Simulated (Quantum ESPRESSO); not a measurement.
# Angle-resolved view of monolayer H-MoSe2, part 8 of 11

Aim: the bands that angle-resolved photoemission would see on monolayer H-MoSe2, and the vacuum level.

From the literature, measured:
- Band energy, valence band maximum at K minus that at Gamma: 0.44 eV (micro-ARPES; exfoliated monolayer, graphene cap, graphite support; 110 K; Monolayer on graphite with graphene cap; analyzer energy resolution about 50 meV). “Determination of band offsets, hybridization, and exciton binding in 2D semiconductor heterostructures”, 2017, pmc:5298850.
- Spin–orbit splitting, valence band splitting at K: 180 meV (ARPES (earlier work); monolayer MoSe2; rounded literature value quoted for comparison). Quoted in “Electronic Structure, Surface Doping, and Optical Response in Epitaxial WSe2 Thin Films”, 2016, arxiv:1603.06308.
- Spin–orbit splitting, A-B splitting at K, earlier experiment: 180 meV (angle-resolved photoemission and absorption; quoted from earlier work; literature value quoted for comparison, from another sample; combines photoemission and absorption). Quoted in “Anomalous valley polarization in monolayer MoSe2”, 2015, arxiv:1503.08631.

Quantum ESPRESSO 7.5; DFT, PBE, plane waves, ultrasoft GBRV pseudopotentials, scalar-relativistic (the session's first sound run).

So far. Step 2 (The crystal that the slab is cut from: self-consistent …): At this level the gap is 0.88 eV on the k-mesh of the self-consistent run, which can miss the band edges.

## (11) With spin–orbit coupling

Level of this step: DFT, PBE, plane waves, norm-conserving PseudoDojo pseudopotentials, with spin-orbit coupling (Quantum ESPRESSO).

The bands are solved at chosen points on the fixed potential.

Contents of bands.in:

```
&control
  calculation = 'bands'
  prefix = 'pes'
  outdir = './tmp'
  pseudo_dir = './pp'
  verbosity = 'high'
/
&system
  ibrav = 0
  nat = 3
  ntyp = 2
  ecutwfc = 86.0
  ecutrho = 344.0
  occupations = 'smearing'
  nbnd = 62
  smearing = 'fd'
  degauss = 0.00147
  noncolin = .true.
  lspinorb = .true.
/
&electrons
  conv_thr = 3e-09
  mixing_beta = 0.3
  electron_maxstep = 120
  mixing_mode = 'local-TF'
  diago_full_acc = .true.
/
ATOMIC_SPECIES
Se 78.9710 Se.upf
Mo 95.9500 Mo.upf
CELL_PARAMETERS angstrom
 3.287999720 0.000000000 0.000000000
 -1.643999860 2.847489960 0.000000000
 0.000000000 0.000000000 18.224997760
ATOMIC_POSITIONS crystal
Se 0.666666670 0.333333330 0.591757540
Mo 0.333333330 0.666666670 0.500000000
Se 0.666666670 0.333333330 0.408242460
K_POINTS crystal
61
 0.33333333 0.33333333 0.00000000 1
 0.31666667 0.31666667 0.00000000 1
 0.30000000 0.30000000 0.00000000 1
 0.28333333 0.28333333 0.00000000 1
 0.26666667 0.26666667 0.00000000 1
 0.25000000 0.25000000 0.00000000 1
 ! [... 53 more points ...]
 0.34166667 0.31666667 0.00000000 1
 0.33333333 0.33333333 0.00000000 1
```

Command:

```console
$ OMP_NUM_THREADS=1 mpirun -n 8 pw.x -nk 8 -in bands.in > bands.out
```

Log:

```text
[banner, memory and clock lines left out]
Program PWSCF v.7.5 starts

          URL

     Atomic positions and unit cell read from directory:
     ./tmp/pes.save/

     Message from routine setup:
     using ibrav=0 with symmetry is DISCOURAGED, use correct ibrav instead

     G-vector sticks info

     bravais-lattice index     =            0
     lattice parameter (alat)  =       6.2134  a.u.
     unit-cell volume          =    1151.4844 (a.u.)^3
     number of atoms/cell      =            3
     number of atomic types    =            2
     number of electrons       =        46.00
     number of Kohn-Sham states=           62
     kinetic-energy cutoff     =      86.0000  Ry
     charge density cutoff     =     344.0000  Ry
     Exchange-correlation= PBE
                           (   1   4   3   4   0   0   0)
     Non magnetic calculation with spin-orbit

     celldm(1)=   6.213419  celldm(2)=   0.000000  celldm(3)=   0.000000
     celldm(4)=   0.000000  celldm(5)=   0.000000  celldm(6)=   0.000000

     crystal axes: (cart. coord. in units of alat)
               a(1) = (   1.000000   0.000000   0.000000 )
               a(2) = (  -0.500000   0.866025   0.000000 )
               a(3) = (   0.000000   0.000000   5.542883 )

     reciprocal axes: (cart. coord. in units 2 pi/alat)
               b(1) = (  1.000000  0.577351 -0.000000 )
               b(2) = (  0.000000  1.154701  0.000000 )
               b(3) = (  0.000000 -0.000000  0.180412 )

     PseudoPot. # 1 for Se read from file:
     ./pp/Se.upf
     Pseudo is Norm-conserving + core correction, Zval = 16.0
     Generated using ONCVPSP code by D. R. Hamann
     Using radial grid of 1214 points, 10 beta functions with:
                l(1) =   0
                l(2) =   0
                l(3) =   1
                l(4) =   1
                l(5) =   1
                l(6) =   1
                l(7) =   2
                l(8) =   2
                l(9) =   2
               l(10) =   2

     PseudoPot. # 2 for Mo read from file:
     ./pp/Mo.upf
     Pseudo is Norm-conserving + core correction, Zval = 14.0
     Generated using ONCVPSP code by D. R. Hamann
     Using radial grid of 1640 points, 10 beta functions with:
                l(1) =   0
                l(2) =   0
                l(3) =   1
                l(4) =   1
                l(5) =   1
                l(6) =   1
                l(7) =   2
                l(8) =   2
                l(9) =   2
               l(10) =   2

     atomic species   valence    mass     pseudopotential
     Se               16.00    78.97100     Se( 1.00)
     Mo               14.00    95.95000     Mo( 1.00)

     12 Sym. Ops. (no inversion) found

                                    s                        frac. trans.

      isym =  1     identity

 cryst.   s( 1) = (     1          0          0      )
                  (     0          1          0      )
                  (     0          0          1      )

 cart.    s( 1) = (  1.0000000 -0.0000000  0.0000000 )
                  (  0.0000000  1.0000000  0.0000000 )
                  (  0.0000000  0.0000000  1.0000000 )

      isym =  2     180 deg rotation - cart. axis [0,1,0]

 cryst.   s( 2) = (    -1          0          0      )
                  (     1          1          0      )
                  (     0          0         -1      )

 cart.    s( 2) = ( -1.0000000 -0.0000000  0.0000000 )
                  (  0.0000000  1.0000000  0.0000000 )
                  (  0.0000000  0.0000000 -1.0000000 )

      isym =  3     120 deg rotation - cryst. axis [0,0,1]

 cryst.   s( 3) = (     0          1          0      )
                  (    -1         -1          0      )
                  (     0          0          1      )

 cart.    s( 3) = ( -0.5000000 -0.8660258  0.0000000 )
                  (  0.8660250 -0.5000000  0.0000000 )
                  (  0.0000000  0.0000000  1.0000000 )

      isym =  4     120 deg rotation - cryst. axis [0,0,-1]

 cryst.   s( 4) = (    -1         -1          0      )
                  (     1          0          0      )
                  (     0          0          1      )

 cart.    s( 4) = ( -0.5000000  0.8660258  0.0000000 )
                  ( -0.8660250 -0.5000000  0.0000000 )
                  (  0.0000000  0.0000000  1.0000000 )

      isym =  5     180 deg rotation - cryst. axis [1,-1,0]

 cryst.   s( 5) = (     0         -1          0      )
[...]
cart.    s( 5) = (  0.5000000 -0.8660258  0.0000000 )
[...]
isym =  6     180 deg rotation - cryst. axis [2,1,0]

 cryst.   s( 6) = (     1          1          0      )
[...]
cart.    s( 6) = (  0.5000000  0.8660258  0.0000000 )
[...]
isym =  7     inv. 180 deg rotation - cart. axis [0,0,1]

 cryst.   s( 7) = (     1          0          0      )
[...]
cart.    s( 7) = (  1.0000000 -0.0000000  0.0000000 )
[...]
isym =  8     inv. 180 deg rotation - cart. axis [1,0,0]

 cryst.   s( 8) = (    -1          0          0      )
[...]
cart.    s( 8) = ( -1.0000000 -0.0000000  0.0000000 )
[...]
isym =  9     inv.  60 deg rotation - cryst. axis [0,0,1]

 cryst.   s( 9) = (    -1         -1          0      )
[...]
cart.    s( 9) = ( -0.5000000  0.8660258  0.0000000 )
[...]
isym = 10     inv.  60 deg rotation - cryst. axis [0,0,-1]

 cryst.   s(10) = (     0          1          0      )
[...]
cart.    s(10) = ( -0.5000000 -0.8660258  0.0000000 )
[...]
isym = 11     inv. 180 deg rotation - cryst. axis [0,1,0]

 cryst.   s(11) = (     1          1          0      )
                  (     0         -1          0      )
                  (     0          0          1      )

 cart.    s(11) = (  0.5000000  0.8660258  0.0000000 )
                  (  0.8660250 -0.5000000  0.0000000 )
                  (  0.0000000  0.0000000  1.0000000 )

      isym = 12     inv. 180 deg rotation - cryst. axis [1,1,0]

 cryst.   s(12) = (     0         -1          0      )
                  (    -1          0          0      )
                  (     0          0          1      )

 cart.    s(12) = (  0.5000000 -0.8660258  0.0000000 )
                  ( -0.8660250 -0.5000000  0.0000000 )
                  (  0.0000000  0.0000000  1.0000000 )

   Cartesian axes

     site n.     atom                  positions (alat units)
         1        Se     tau(   1) = (   0.5000000   0.2886750   3.2800428  )
         2        Mo     tau(   2) = (  -0.0000000   0.5773500   2.7714415  )
[...]
k(    9) = (   0.2000000   0.3464103   0.0000000), wk =   0.0163934
        k(   10) = (   0.1833333   0.3175428   0.0000000), wk =   0.0163934
        k(   11) = (   0.1666667   0.2886753   0.0000000), wk =   0.0163934
        k(   12) = (   0.1500000   0.2598077   0.0000000), wk =   0.0163934
        k(   13) = (   0.1333333   0.2309402   0.0000000), wk =   0.0163934
        k(   14) = (   0.1166667   0.2020727   0.0000000), wk =   0.0163934
        k(   15) = (   0.1000000   0.1732052   0.0000000), wk =   0.0163934
        k(   16) = (   0.0833333   0.1443376   0.0000000), wk =   0.0163934
[...]
cryst. coord.
[...]
k(   54) = (   0.3916667   0.2166667   0.0000000), wk =   0.0163934
        k(   55) = (   0.3833333   0.2333333   0.0000000), wk =   0.0163934
        k(   56) = (   0.3750000   0.2500000   0.0000000), wk =   0.0163934
        k(   57) = (   0.3666667   0.2666667   0.0000000), wk =   0.0163934
        k(   58) = (   0.3583333   0.2833333   0.0000000), wk =   0.0163934
        k(   59) = (   0.3500000   0.3000000   0.0000000), wk =   0.0163934
        k(   60) = (   0.3416667   0.3166667   0.0000000), wk =   0.0163934
        k(   61) = (   0.3333333   0.3333333   0.0000000), wk =   0.0163934

     Dense  grid:   124223 G-vectors     FFT dimensions: (  40,  40, 216)

     Dynamical RAM for                 wfc:      29.34 MB

     Dynamical RAM for     wfc (w. buffer):      29.34 MB

     Dynamical RAM for           str. fact:       3.79 MB

     Dynamical RAM for           local pot:       0.00 MB

     Dynamical RAM for          nlocal pot:      24.14 MB

     Dynamical RAM for                qrad:       7.80 MB

     Dynamical RAM for          rho,v,vnew:      54.39 MB

     Dynamical RAM for           G-vectors:       8.06 MB

     Dynamical RAM for          h,s,v(r/c):       0.70 MB

     Dynamical RAM for          <psi|beta>:       0.19 MB

     Dynamical RAM for                 psi:      58.69 MB

     Dynamical RAM for                hpsi:      58.69 MB

     Dynamical RAM for      wfcinit/wfcrot:      44.10 MB

     The potential is recalculated from file :
     ./tmp/pes.save/charge-density

     Starting wfcs are   56 randomized atomic wfcs +    6 random wfcs

     Band Structure Calculation
     Davidson diagonalization with overlap

     Computing kpt #:     1  of     8 on this pool

     Computing kpt #:     2  of     8 on this pool

     Computing kpt #:     3  of     8 on this pool

     Computing kpt #:     4  of     8 on this pool

     Computing kpt #:     5  of     8 on this pool

     Computing kpt #:     6  of     8 on this pool

     Computing kpt #:     7  of     8 on this pool

     Computing kpt #:     8  of     8 on this pool

     ethr =  6.52E-12,  avg # of iterations = 49.7

     End of band structure calculation

          k = 0.3333 0.5774 0.0000 ( 15471 PWs)   bands (ev):

   -59.7275 -59.7275 -46.9274 -46.9266 -46.9266 -46.9263 -46.8799 -46.8794
   -46.8794 -46.8781 -46.0427 -46.0420 -46.0419 -46.0418 -46.0051 -46.0040
   -46.0034 -46.0028 -45.9814 -45.9810 -45.9801 -45.9793 -35.6054 -35.5875
   -33.1621 -33.1252 -33.1089 -33.0965 -11.1809 -11.1358 -11.0843 -11.0816
    -4.1107  -3.9877  -3.6131  -3.4496  -3.0235  -2.9381  -2.3875  -2.3449
    -2.0355  -1.8417  -1.1328  -1.1063   0.9516   1.1356   2.5658   2.5874
     3.5909   3.6053   4.0832   4.2281   5.4479   5.5243   7.6044   7.7002
     7.8619   7.8814   9.9822  10.0061  10.7563  10.7936

          k = 0.3167 0.5485 0.0000 ( 15499 PWs)   bands (ev):

   -59.7276 -59.7276 -46.9274 -46.9266 -46.9266 -46.9263 -46.8799 -46.8794
   -46.8794 -46.8782 -46.0427 -46.0420 -46.0419 -46.0418 -46.0051 -46.0040
   -46.0034 -46.0028 -45.9814 -45.9810 -45.9801 -45.9793 -35.6051 -35.5873
   -33.1621 -33.1281 -33.1053 -33.0954 -11.1909 -11.1464 -11.0905 -11.0877
    -4.0957  -3.9731  -3.6744  -3.5482  -2.9061  -2.8589  -2.3774  -2.3343
    -2.0451  -1.8594  -1.1041  -1.0854   0.9286   1.1090   2.5957   2.6136
     3.6031   3.6180   4.0487   4.1927   5.4306   5.5062   7.5394   7.6082
     7.9887   8.0352   9.9181   9.9396  10.6227  10.6556

          k = 0.3000 0.5196 0.0000 ( 15519 PWs)   bands (ev):

   -59.7279 -59.7279 -46.9274 -46.9267 -46.9266 -46.9264 -46.8799 -46.8794
   -46.8793 -46.8782 -46.0427 -46.0420 -46.0419 -46.0418 -46.0051 -46.0040
[...]
8.2019   8.2646   9.7467   9.7627  10.3072  10.3281

          k = 0.2833 0.4907 0.0000 ( 15487 PWs)   bands (ev):

[...]
8.4320   8.5033   9.5157   9.5263   9.9521   9.9582

          k = 0.2667 0.4619 0.0000 ( 15525 PWs)   bands (ev):

[...]
8.6358   8.7032   9.2559   9.2618   9.6439   9.6600

          k = 0.2500 0.4330 0.0000 ( 15517 PWs)   bands (ev):

[...]
8.6891   8.7339   8.9801   8.9817   9.5193   9.5667

          k = 0.2333 0.4041 0.0000 ( 15523 PWs)   bands (ev):

[...]
8.5594   8.6061   8.6934   8.6946   9.5426   9.5672

          k = 0.2167 0.3753 0.0000 ( 15529 PWs)   bands (ev):

[...]
8.4016   8.4027   8.6094   8.6552   9.3395   9.3421

          k = 0.2000 0.3464 0.0000 ( 15519 PWs)   bands (ev):

[...]
8.1112   8.1121   8.8640   8.8952   9.0344   9.0397

          k = 0.1833 0.3175 0.0000 ( 15513 PWs)   bands (ev):

[...]
7.8271   7.8274   8.7301   8.7331   9.1461   9.1725

          k = 0.1667 0.2887 0.0000 ( 15481 PWs)   bands (ev):

[...]
7.5536   7.5540   8.4452   8.4470   9.3836   9.4145

          k = 0.1500 0.2598 0.0000 ( 15475 PWs)   bands (ev):

[...]
7.2949   7.2959   8.1820   8.1826   9.5038   9.5416

          k = 0.1333 0.2309 0.0000 ( 15491 PWs)   bands (ev):

[...]
7.0549   7.0564   7.9412   7.9414   9.3780   9.3801

          k = 0.1167 0.2021 0.0000 ( 15493 PWs)   bands (ev):

[...]
6.8368   6.8384   7.7225   7.7232   9.1836   9.1877

          k = 0.1000 0.1732 0.0000 ( 15475 PWs)   bands (ev):

[...]
6.6432   6.6447   7.5252   7.5260   8.8740   8.8751

          k = 0.0833 0.1443 0.0000 ( 15485 PWs)   bands (ev):

[...]
6.4761   6.4773   7.3464   7.3471   8.5144   8.5180

[...]
9.1793   9.2682   9.5271   9.5416   9.9071   9.9527

          k = 0.3917 0.4763 0.0000 ( 15531 PWs)   bands (ev):

[...]
8.9639   9.0461   9.5939   9.6078  10.0362  10.0795

          k = 0.3833 0.4907 0.0000 ( 15513 PWs)   bands (ev):

[...]
8.7490   8.8258   9.6636   9.6786  10.1682  10.2092

          k = 0.3750 0.5052 0.0000 ( 15511 PWs)   bands (ev):

[...]
8.5428   8.6142   9.7348   9.7513  10.2990  10.3380

          k = 0.3667 0.5196 0.0000 ( 15511 PWs)   bands (ev):

[...]
8.3499   8.4156   9.8052   9.8235  10.4258  10.4634

          k = 0.3583 0.5340 0.0000 ( 15501 PWs)   bands (ev):

[...]
8.1751   8.2338   9.8713   9.8915  10.5449  10.5817

          k = 0.3500 0.5485 0.0000 ( 15487 PWs)   bands (ev):

[...]
8.0241   8.0733   9.9278   9.9497  10.6491  10.6857

          k = 0.3417 0.5629 0.0000 ( 15483 PWs)   bands (ev):

   -59.7275 -59.7275 -46.9274 -46.9266 -46.9266 -46.9263 -46.8799 -46.8794
   -46.8794 -46.8781 -46.0427 -46.0420 -46.0419 -46.0418 -46.0051 -46.0040
   -46.0034 -46.0028 -45.9814 -45.9810 -45.9801 -45.9793 -35.6054 -35.5875
   -33.1621 -33.1261 -33.1078 -33.0962 -11.1832 -11.1382 -11.0857 -11.0830
    -4.1074  -3.9845  -3.6317  -3.4813  -2.9886  -2.9164  -2.3837  -2.3410
    -2.0374  -1.8457  -1.1262  -1.1016   0.9463   1.1294   2.5731   2.5938
     3.5946   3.6091   4.0752   4.2199   5.4433   5.5195   7.5717   7.6529
     7.9093   7.9435   9.9674   9.9907  10.7260  10.7629

          k = 0.3333 0.5774 0.0000 ( 15471 PWs)   bands (ev):

   -59.7275 -59.7275 -46.9274 -46.9266 -46.9266 -46.9263 -46.8799 -46.8794
[... further rows ...]
```

Elapsed: 5.3 min, on 8 MPI ranks of Arm Neoverse V1, shared host; 42 min of CPU time.

Numbers from this step:

```
gap on the path              : 1.430 eV
least direct gap on the path : 1.430 eV
valence top on path          : -2.00e-4 eV
```

Electronic bands along the path, in eV, zero at the valence-band maximum; v1 is the highest filled band, c1 the lowest empty one:

| point | v4 | v3 | v2 | v1 | c1 | c2 | c3 | c4 |
| --- | --- | --- | --- | --- | --- | --- | --- | --- |
| K | -2.27 | -2.24 | -0.18 | 0.00 | 1.43 | 1.45 | 2.46 | 2.47 |
| halfway | -1.22 | -1.05 | -0.85 | -0.76 | 1.51 | 1.51 | 2.12 | 2.14 |
| Γ | -1.12 | -1.12 | -0.41 | -0.41 | 2.68 | 2.68 | 2.94 | 2.94 |
| halfway | -1.38 | -1.38 | -0.91 | -0.91 | 1.72 | 1.72 | 2.18 | 2.18 |
| M | -0.84 | -0.84 | -0.68 | -0.68 | 1.85 | 1.85 | 2.27 | 2.27 |
| halfway | -2.02 | -2.00 | -0.41 | -0.27 | 1.78 | 1.80 | 2.47 | 2.60 |
| K | -2.27 | -2.24 | -0.18 | 0.00 | 1.43 | 1.45 | 2.46 | 2.47 |

The path shows a direct gap of 1.43 eV (valence top at K, conduction bottom at K).

(Part 8 of 11 ends here.)

[Logs are printed without paths, hosts, clocks, repeated set-up lines and the standing remarks that a program may print on its own settings, such as how far it seeks lower states.]

[Hosts, paths, dates, database ids (printed as entryN), source tags and the programs' standing remarks are cut or masked in the printed files.]

[Maps of the electrostatic potential energy from the unnamed code leave out the sawtooth potential of an applied field or a dipole correction, so their vacuum need not be flat; work functions include it.]
